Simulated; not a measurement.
**SrHfO3 (Pm-3m): band gap by G0W0 on HSE06**

It takes space group Pm-3m (No. 221, cubic). Conventional cell: a = 4.114 Å, b = 4.114 Å, c = 4.114 Å, α = 90.00°, β = 90.00°, γ = 90.00°. Nearest to Sr lie 12 O at 2.91 Å. Nearest to Hf lie 6 O at 2.06 Å. Nearest to O lie 2 Hf at 2.06 Å and 4 Sr at 2.91 Å. Farther neighbours and most contacts between anions are not listed.

```
Sr Hf O
1.0
     4.11380    0.00000    0.00000
     0.00000    4.11380    0.00000
     0.00000    0.00000    4.11380
Sr Hf O
1 1 3
Direct
  0.50000 0.50000 0.50000
  0.00000 0.00000 0.00000
  0.50000 0.00000 0.00000
  0.00000 0.50000 0.00000
  0.00000 0.00000 0.50000
```

| Item | Value |
| --- | --- |
| method | G0W0 on HSE06, plane waves, PAW (and 1 further level or step) |
| program | unnamed code |
| settings of one run | cutoff 420 eV, 4×4×4 k-mesh, default PAW, empty bands 256, screening cutoff 138 eV, screening contour deformation, QP bands (v2, c2) |
| cost | 2 runs, 64 s in all on 1 × NVIDIA H100 80GB HBM3 (shared by 6 runs) with 3 threads of AMD EPYC 7R13 (Zen 3), shared host (the runs of this entry) |
| notes | In doubt: masses and optical values from hybrid runs of this build are listed as unsure (in some of the runs), which bears on the screening that GW takes from such a start. The cell and positions come from the Crystallography Open Database and are kept as given unless a step says otherwise. Limits: no spin-orbit coupling. |
| HSE06 gap over mesh and listed points | 5.368 eV, from k = (0.500, 0.500, 0.500) to k = Γ |
| G0W0@HSE06 gap over 6 of 10 irreducible mesh points | 6.023 eV, from k = (-0.500, -0.500, -0.500) to k = Γ |
| GW settings | 4×4×4 mesh, 256 empty bands, screening to 138 eV |
| known limits | finite bands, screening cutoff and k mesh; no spin-orbit coupling in G0W0 |

Over 6 of 10 irreducible mesh points the G0W0 gap is 6.023 eV, from k = (-0.500, -0.500, -0.500) to k = Γ. The HSE06 gap of this run on the mesh is 5.368 eV. The two states that bound the G0W0 gap lie that far apart at the start, so the correction of the gap is 6.023 − 5.368 = +0.655 eV. The valence state moves by 9.318 − 9.380 = −0.062 eV and the conduction state by 15.341 − 14.747 = +0.594 eV, on the run's own scale; how far single levels stand from their limit in bands is not shown.

[Paths, hosts, dates, memory and timing lines, banners, echoed tables and standing remarks are left out of the program output.]

[Logs are printed without paths, hosts, clocks, repeated set-up lines and the standing remarks that a program may print on its own settings, such as how far it seeks lower states.]

[Runs of the session that timed out or met a known fault of the program may be left out.]

[Cells called generated may have been cut or substituted from an entry of the Crystallography Open Database or the Materials Project.]

[Hosts, paths, dates, database ids (printed as entryN), source tags and the programs' standing remarks are cut or masked in the printed files.]
